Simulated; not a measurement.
# The self-interstitial Al_i (6-fold void) in AlN (P6_3mc) at charge 0, part 2 of 2

Aim: the structure, spin and electronic states of Al_i (6-fold void) in AlN (P6_3mc) with charge 0. The model is a cell of 72 host atoms with 1 Al put in.

Plane-wave PAW DFT, PBE; relaxation and single points of a defect supercell.

So far: The starting structure; Relaxation, PBE.

### Step 3. Single point on the relaxed structure

Level of this step: plane-wave PAW DFT, PBE; single point of a neutral defect supercell on the structure relaxed with PBE; PAW set soft_1.

The relaxed structure is kept and the sampling changed to a 2×2×2 shifted mesh. This run also reports how far each state near the gap is spread, and the spin density at the nuclei.

The sampling is now a 2×2×2 shifted mesh.

File q0_M1.point/input.yaml:

```yaml
crystal:
  checkpoint: "../q0_M1.relax_smeared.run"
  host: checkpoint
basis:
  ecutwfc: 420
  xc_grid: 2
hamiltonian:
  xc: pbe
  pseudopotentials: { kind: paw, paw: { folder: soft_1 } }
kpoints:
  mp_grid: { grid: [2, 2, 2], shift: [0.5, 0.5, 0.5] }
magnetization:
  spin_polarized: true
  initial_magnetization: 1
  spin_locking: { lock_magnetization: hard }
scf:
  occupations: { method: fermi_dirac, width: 0.01 }
  max_iter: 80
output:
  forces: true
  eigenvalues: true
  charged_corrections:
    epsilon: [4.49, 4.49, 4.72]
    static_epsilon: [8.15, 8.15, 9.65]
    defect_position: [0.768304, 0.717485, 0.095]
  eigenstates: { localisation: true }
  populations: true
  efg: {}
  band_densities: [{ bands: [v1, v1] }, { bands: [c1, c1] }]
  write_density: true
  write_potential: true
  volumetric_format: npy
checkpoint:
  read: "../q0_M1.relax_smeared.run"
  write: "../q0_M1.point.run"
  compress: false
  write_wavefunctions: false
  write_every: 100000
```

Command:

```bash
$ dft run input.yaml --threads 4 --pin off --max-ram 7536MiB --backend cpu --events-out ev --progress --plain --runs-dir out
```

Numbers of over 12 decimals in the logs are rounded to 6 here.

Log:

```text
[...]
Warning: at least one further symmetry operation maps every atom of the structure, as the run holds it, onto an atom to within 3.53e-5 (fractional), and is not used: no operation is sought that the atoms, as the run holds them, miss by more than 2.00e-5, [...]
crystal.checkpoint: the structure is that of <dir>, a `relax` run, at its step 14: its result, under pbe at a charge of 0 e; 73 atoms read, 0 with a starting moment; crystal.structure_sha256 for this input is
[...]
Crystal: 73 atoms, lattice volume = 766.132 Å³
Basis set: ecut = 420 eV, 14913 PW (Γ), exchange–correlation on 128×128×144 points (8 copies of the dense FFT grid, shifted against one another)
Bands: 219, of which v1, the nominal top of the filled ones, is band 146 counted from 1 (145 counted from 0)
Symmetry: 1 space group operations
[...]
k-points: 4 of 8 (time reversal used)
[...]
Stability of the state it starts from, as read at its close in the collinear treatment: not read negative (Ritz values of 1 − χ₀K, real part plus size of imaginary part, from 1.1 to 1.8, by its mixing steps under no symmetry); [...]
Starting moments: Σ|m| = 1 μB on 73 of 73 sites; this step starts from the density that it was given
[...]
iter 1 solved again at ethr=1.40e-4 eV; its pass at ethr=3.10e-3 eV (dr2=4.08e-1 eV) is discarded
[...]
SCF iter  10: F=-33801.013268 eV  HF=-33801.013268 eV  |F-HF|=5.82e-10  |Δ(HF+E_count)|=   8.47e-9  Δρ=4.03e-7 (↑4.03e-7 ↓3.33e-7)  dr2=3.32e-9  dr2_m=2.83e-10  M=1.000 μB ∫|m|=1.025 μB  ethr=6.81e-12  ⟨swp⟩=7.0  Hψ=7330  notcnv=0
SCF 1 converged in 10 iterations: F = -33801.013268 eV  dr2 = 3.32e-9
[...]
SCF converged after 10 iterations
[...]
Magnetization: 1.0000 μB (146.0000 up, 145.0000 down)
Absolute magnetization: 1.0251 μB (∫|ρ↑−ρ↓|, with the PAW one-centre terms)
[...]
Per-site moments (μB) at R_I (Å): [(0.00182105, 0.782035), (0.00152152, 0.771234), (0.00481783, 0.781503), [... 70 left out ...]
Free energy (F): -33801.013268 eV
[...]
Internal energy: -33801.011859 eV  (E = F + TS)
E sigma→0 (E₀):  -33801.012564 eV
Entropy (-TS):   -0.001409 eV (-0.019 meV/atom)
Fermi energy:    11.735813 (↑ 11.755669, ↓ 10.895999) eV
[...]
--- Forces (eV/Å), atoms counted from 1 ---
  atom   1  Al     0.01896659    -0.06386660    -0.00200668
  atom   2  Al    -0.04084056     0.06369321     0.08674135
  [... 33 atoms left out ...]
  atom  36  N     -0.28860080    -0.17179515     0.21204849
  [... 1 atom left out ...]
  atom  38  Al     0.44443887     0.24725333     0.24021675
  atom  39  N      0.01773673    -0.52163640    -0.45415116
  [... 20 atoms left out ...]
  atom  60  N      0.26133088    -0.15427299     0.16894891
  [... 1 atom left out ...]
  atom  62  Al    -0.44296416     0.24344428     0.24992713
  [... 2 atoms left out ...]
  atom  65  Al     0.00426395    -0.17858896    -0.19249703
  [... 2 atoms left out ...]
  atom  68  N     -0.02494222     0.06977949     0.29458031
  [... 1 atom left out ...]
  atom  70  Al     0.01531433    -0.13314536     0.66722428
  atom  71  N      0.25995807    -0.05041957    -0.27622858
  [... 1 atom left out ...]
  atom  73  Al     0.04289291     0.37289602    -0.59582197
  max |Σ_I F_I| component: 5.59e-6 eV/Å
--- PAW observables at the nuclei: V_zz in 10²¹ V/m², potentials from the cell's mean, atoms counted from 1 ---
  [... 70 lines on atoms farther from the defect left out ...]
  atom  36  N  V_zz =    +0.722170   η = 0.9043   by run symmetry: allowed
            electrostatic potential = -515.833102 V   contact ρ = 1416.101852 e/Å³   contact ρ_s (e/Å³): all electrons +0.967190, valence +0.957380
  [... 2 lines on atoms farther from the defect left out ...]
  atom  38  Al V_zz =    +3.971302   η = 0.1704   by run symmetry: allowed
[...]
atom  39  N  V_zz =    +0.484011   η = 0.9778   by run symmetry: allowed
[...]
atom  60  N  V_zz =    +0.699851   η = 0.9678   by run symmetry: allowed
[...]
atom  62  Al V_zz =    +3.982831   η = 0.1626   by run symmetry: allowed
[...]
atom  65  Al V_zz =    -3.418521   η = 0.7595   by run symmetry: allowed
[...]
atom  68  N  V_zz =    -3.225959   η = 0.2552   by run symmetry: allowed
[...]
atom  70  Al V_zz =    +2.885888   η = 0.1186   by run symmetry: allowed
[...]
atom  71  N  V_zz =    -2.280515   η = 0.4102   by run symmetry: allowed
[...]
atom  73  Al V_zz =    -5.752775   η = 0.5684   by run symmetry: allowed
[...]
--- Band table (eV; the first three rows and the last of 8) ---
[...]
[... further k-points left out ...]
--- Löwdin populations: 73 sites ---
  site symbol       q [e]    m [muB]
     0     Al      1.9328     0.0134
     1     Al      1.9289     0.0118
  [... 33 atoms left out ...]
    35      N      5.9571     0.0255
  [... 1 atom left out ...]
    37     Al      1.9566     0.0223
    38      N      6.0038     0.0210
  [... 20 atoms left out ...]
    59      N      5.9528     0.0202
  [... 1 atom left out ...]
    61     Al      1.9562     0.0211
  [... 2 atoms left out ...]
    64     Al      1.9545     0.0543
  [... 2 atoms left out ...]
    67      N      6.0010     0.0303
  [... 1 atom left out ...]
    69     Al      2.1418     0.0542
    70      N      6.0260     0.0041
  [... 1 atom left out ...]
    72     Al      2.4989     0.0868
  spilling = 0.008209 (of n_electrons = 291.000000)
--- Band densities, each state counted as filled ---
  window                                       electrons  max residual (eV)  cut levels
  bands: [v1, v1]                    1.000000 + 1.000000             3.2e-4           0
  bands: [c1, c1]                    1.000000 + 1.000000             2.8e-4           0
```

Run time: 2.2 min. Hardware: 4 threads of Arm Neoverse V1, shared host; peak memory 3.5 GiB.

Reading the cycles: dr2 is the Hartree energy of the density residual (eV), the measure of convergence; HF is the Harris–Foulkes estimate of the energy, which meets the free energy F at convergence.

Under PBE at a 2×2×2 shifted mesh the largest force component on this structure is 0.67 eV/Å, so it isn't at rest in these settings.

States next to the filling edge at the first k-point, on the run's own zero (eigenstates.tsv). The participation number counts the atoms that a state is spread over, of 73; bands count from 0.

```csv
spin,band,energy (eV),occupation,participation,largest share on,share
down,139,6.753,1.00,37.1,N24,0.06
down,140,6.777,1.00,21.9,N72,0.15
down,141,6.840,1.00,30.5,N71,0.10
down,142,6.865,1.00,26.8,N47,0.12
down,143,7.036,1.00,19.8,N68,0.15
down,144,10.042,1.00,7.9,Al73,0.27
down,145,11.938,0.00,36.7,Al73,0.08
down,146,12.088,0.00,38.7,Al73,0.06
down,147,12.258,0.00,59.1,Al65,0.04
down,148,12.406,0.00,50.0,Al41,0.04
down,149,12.565,0.00,61.2,Al41,0.04
up,140,6.764,1.00,22.4,N72,0.15
up,141,6.829,1.00,31.2,N71,0.10
up,142,6.855,1.00,26.4,N47,0.12
up,143,7.021,1.00,21.2,N68,0.14
up,144,9.943,1.00,8.1,Al73,0.26
up,145,11.725,0.95,31.7,Al73,0.09
up,146,11.976,0.00,39.3,Al33,0.06
up,147,12.153,0.00,51.0,Al73,0.05
up,148,12.314,0.00,52.8,Al41,0.04
up,149,12.430,0.00,30.8,Al41,0.11
up,150,12.515,0.00,60.1,Al26,0.04
```

Under PBE at the first k-point of a 2×2×2 shifted mesh, the highest filled state is spin up, spread over 32 of 73 atoms, and the lowest empty one, 0.21 eV above it, is spin down, spread over 37 of 73 atoms.

Löwdin populations of the atoms near the centre, and their excess over far atoms of the same element, which can also hold differences between inequivalent host sites (the log counts sites from 0):

```csv
atom,distance from the centre (Å),electrons,excess
Al73,0.82,2.499,0.573
N60,1.75,5.953,-0.067
Al62,1.94,1.956,0.031
Al70,2.12,2.142,0.216
N71,2.14,6.026,0.006
Al65,2.23,1.955,0.029
N68,2.24,6.001,-0.018
N36,2.70,5.957,-0.062
```

The atoms' spheres hold 0.28 of the 1 μB, none over 0.02 μB.

Isotropic hyperfine couplings from the contact spin densities (Fermi contact term with core polarisation, no dipolar part), the largest:

```csv
atom,isotope,distance from the centre (Å),contact spin density (e/Å³),A (MHz)
Al70,27Al,2.12,0.293,50.5
Al9,27Al,4.69,0.287,49.6
Al57,27Al,3.62,0.269,46.5
N36,14N,2.70,0.967,46.3
N60,14N,1.75,0.876,42.0
Al65,27Al,2.23,0.242,41.8
Al38,27Al,2.88,0.199,34.3
Al41,27Al,3.16,0.192,33.1
Al33,27Al,2.92,0.190,32.8
Al62,27Al,1.94,0.170,29.3
```

Spin density in the bc plane at fractional x = 0.768, through the centre, with atoms of Al and N within 0.45 Å of it.

Values in units of 1e-2 e/Å³, 13 rows by 16 columns, each cell a mean:
```
0.0 0.0 0.0 0.0 0.0 0.0 0.0 0.0 0.0 0.1 0.3 0.2 0.0 0.1 0.2 0.2
0.0 0.0 0.1 0.1 0.1 0.0 0.0 0.0 0.0 0.0 0.0 0.0 0.1 0.1 0.1 0.1
0.1 0.1 0.1 0.0 0.0 0.1 0.1 0.0 0.0 0.0 0.0 0.1 0.1 0.1 0.1 0.1
0.0 0.0 0.1 0.4 0.3 0.0 0.0 0.0 0.1 0.1 0.0 0.0 0.0 0.3 0.4 0.1
0.0 0.0 0.1 0.3 0.2 0.0 0.0 0.0 0.1 0.1 0.0 0.1 0.0 0.3 0.5 0.0
0.1 0.1 0.0 0.0 0.1 0.2 0.1 0.1 0.0 0.0 0.1 0.1 0.2 0.1 0.0 0.1
0.0 0.0 0.0 0.0 0.1 0.1 0.1 0.0 0.0 0.0 0.1 0.1 0.1 0.1 0.0 0.0
0.0 0.0 0.0 0.0 0.0 0.0 0.0 0.0 0.1 0.1 0.1 0.0 0.1 0.2 0.2 0.1
0.1 0.1 0.0 0.0 0.1 0.2 0.2 0.2 0.1 0.1 0.1 0.1 0.1 0.3 0.2 0.1
0.1 0.1 0.0 0.1 0.0 0.3 0.4 0.1 0.3 0.4 0.1 0.2 0.0 0.7 2.6 0.3
0.3 0.2 0.0 0.5 0.1 0.1 0.2 0.1 1.6 0.9 0.2 0.3 0.2 0.4 0.7 0.1
0.6 0.3 0.0 0.1 0.0 0.1 0.1 0.1 0.1 0.0 0.3 0.2 0.4 1.0 1.1 0.9
0.3 0.1 0.0 0.0 0.0 0.0 0.1 0.1 0.1 0.5 1.0 0.4 0.0 1.3 2.1 1.2
```
Columns run along b (9.4 Å), rows up along c (10.0 Å). Atoms in or near the plane, at fractional coordinates: Al at (0.22, 0.50), N at (0.22, 0.19), Al at (0.22, 0.00), N at (0.22, 0.69), Al at (0.55, 0.50), N at (0.57, 0.19), Al at (0.56, 0.98), N at (0.55, 0.69), Al at (0.89, 0.49), N at (0.88, 0.26), Al at (0.87, 0.94), N at (0.89, 0.69).

Electrostatic potential energy in the bc plane at fractional x = 0.768, through the centre, with atoms of Al and N within 0.45 Å of it. With pseudopotentials it is smooth inside the atoms' cores, unlike the true potential.

Values in eV, 13 rows by 16 columns, each cell a mean:
```
  9   8  -3   1  -3   7   9   0   2   1   1   9   1   4   7  -2
 10  10   8   6   8  10  10   8   3   3   9  10   4  -3  -3   2
  6   6   9   9  10   7   5   8   9  10   9   8   8   8   7   8
  4   4  -2 -26 -11   6   4   2 -24 -17   6   4   6 -13 -26   0
 10   9   2 -19  -5  10  10   6 -17 -11   8   9   9  -7 -18   4
 10   9   1  -1  -1   7   9   2  -1  -2   5  10   8  -1  -2   2
  8   7  -4   9  -1   3   8  -3   7   2   1   9   3   0   9  -4
 10  10   4  -2   1   9  10   6  -1   0   7  10   8  -1  -2   2
  8   8  10  10  10   9   8   9  10  10   9   8   9   1  -3   8
  3   3   5  -5   3   5   2   6  -1  -5   6   5   4 -25 -31   1
  8   8  -7 -33 -15   7   6   7 -22 -31  -3  -3  -4   0   2  10
 11  10   5  -5   3  10  10   9   3   0   4  -4  -5   5  11  12
 11   7  -3   5  -3   6  10   1  -2  -2   1   8   6   1   1   7
```
Columns run along b (9.4 Å; values clipped at the 3rd and 97th percentile), rows up along c (10.0 Å). Atoms in or near the plane, at fractional coordinates: Al at (0.22, 0.50), N at (0.22, 0.19), Al at (0.22, 0.00), N at (0.22, 0.69), Al at (0.55, 0.50), N at (0.57, 0.19), Al at (0.56, 0.98), N at (0.55, 0.69), Al at (0.89, 0.49), N at (0.88, 0.26), Al at (0.87, 0.94), N at (0.89, 0.69).

Valence density in the bc plane at fractional x = 0.768, through the centre, with atoms of Al and N within 0.45 Å of it. It is the smooth field of the valence electrons, not physical close to the nuclei.

Values in e/Å³, 13 rows by 16 columns, each cell a mean:
```
0.4 0.4 0.2 0.1 0.2 0.3 0.4 0.3 0.1 0.1 0.2 0.3 0.3 0.1 0.1 0.2
0.3 0.2 0.1 0.1 0.1 0.2 0.2 0.2 0.1 0.1 0.2 0.2 0.2 0.1 0.1 0.2
0.1 0.1 0.2 0.4 0.3 0.2 0.1 0.2 0.4 0.3 0.2 0.1 0.2 0.3 0.4 0.2
0.2 0.2 1.1 2.7 1.7 0.4 0.2 0.8 2.5 2.1 0.5 0.2 0.4 1.8 2.7 1.0
0.2 0.2 0.9 2.3 1.3 0.3 0.1 0.6 2.1 1.7 0.4 0.1 0.3 1.4 2.1 0.7
0.1 0.1 0.2 0.3 0.3 0.1 0.1 0.2 0.3 0.3 0.2 0.1 0.1 0.3 0.3 0.2
0.3 0.3 0.2 0.1 0.1 0.3 0.3 0.2 0.1 0.1 0.2 0.3 0.2 0.1 0.1 0.2
0.3 0.3 0.2 0.1 0.2 0.3 0.3 0.2 0.1 0.1 0.2 0.2 0.2 0.2 0.2 0.2
0.1 0.1 0.1 0.1 0.1 0.1 0.1 0.1 0.1 0.1 0.1 0.1 0.3 0.9 1.2 0.4
0.2 0.2 0.6 1.3 0.7 0.2 0.1 0.3 1.0 1.2 0.5 0.2 0.6 2.5 3.1 0.9
0.1 0.2 1.3 3.2 1.8 0.3 0.1 0.5 2.3 3.0 1.0 0.3 0.3 0.8 0.8 0.3
0.1 0.1 0.4 1.0 0.6 0.1 0.1 0.2 0.6 0.8 0.4 0.2 0.2 0.3 0.2 0.1
0.1 0.2 0.1 0.1 0.1 0.2 0.2 0.2 0.1 0.2 0.2 0.3 0.3 0.3 0.2 0.1
```
Columns run along b (9.4 Å), rows up along c (10.0 Å). Atoms in or near the plane, at fractional coordinates: Al at (0.22, 0.50), N at (0.22, 0.19), Al at (0.22, 0.00), N at (0.22, 0.69), Al at (0.55, 0.50), N at (0.57, 0.19), Al at (0.56, 0.98), N at (0.55, 0.69), Al at (0.89, 0.49), N at (0.88, 0.26), Al at (0.87, 0.94), N at (0.89, 0.69).

From the caveats of place-levels on the PBE run of this state at a 2×2×2 shifted mesh, each cut to its opening words:

- charge 0 (1 μB): its moments are held at its close (magnetization.spin_locking), by a field of 0.008 eV a Bohr magneton, and its energy and levels are of the state that this [...]

### Step 4. Summary of results

```
charge                                                                 : 0
total moment                                                           : 1.00 μB, locked in the input
energy gained in the first finished relaxation of this state as set up : 10.87 eV, from the start as set up
largest displacement from the places given at the start                : 0.82 Å
neighbours of Al73                                                     : N 1.87, N 1.96, N 1.96, Al 2.37, Al 2.39, Al 2.39 Å
highest filled state at the first k-point                              : spin up, spread over 32 of 73 atoms
lowest empty state at the first k-point                                : 0.21 eV above it, spin down, spread over 37 of 73 atoms
```

**Reading.** At charge 0 the cell relaxes by 10.87 eV from its start (a figure that depends in part on that start) in its first finished relaxation; after the last one (PBE) atoms stand up to 0.82 Å from the places given at the start; at the first k-point the highest filled state is spread over 32 of 73 atoms and the lowest empty one lies 0.21 eV above it. place-levels (PBE) holds charge 0 at 1 μB. The energy fell by 10.874 eV from the randomly displaced start; against the sites as typed, Al73 ends farthest off, by 0.82 Å, once the mean shift is taken out. Al73 ends 0.82 Å from where it was put, so the defect's name tells the start alone. Under PBE the spin or a carrier reads as spread out; as far as it is, those hyperfine couplings shrink as the cell grows and aren't those of a centre alone. What this leaves open: PBE makes the gap too small and tends to spread out bound carriers; force components of up to 0.67 eV/Å remain in a run at the final settings.

[Logs are printed without paths, hosts, clocks, repeated set-up lines and the standing remarks that a program may print on its own settings, such as how far it seeks lower states.]

[Hosts, paths, dates, database ids (printed as entryN), source tags and the programs' standing remarks are cut or masked in the printed files.]

[A defect's name tells the site on which it was built; relaxed atoms can leave that site.]

[For some hosts the program warned that the k-mesh of the response run may be too coarse for force constants and the static dielectric constant; such warnings are not shown here.]
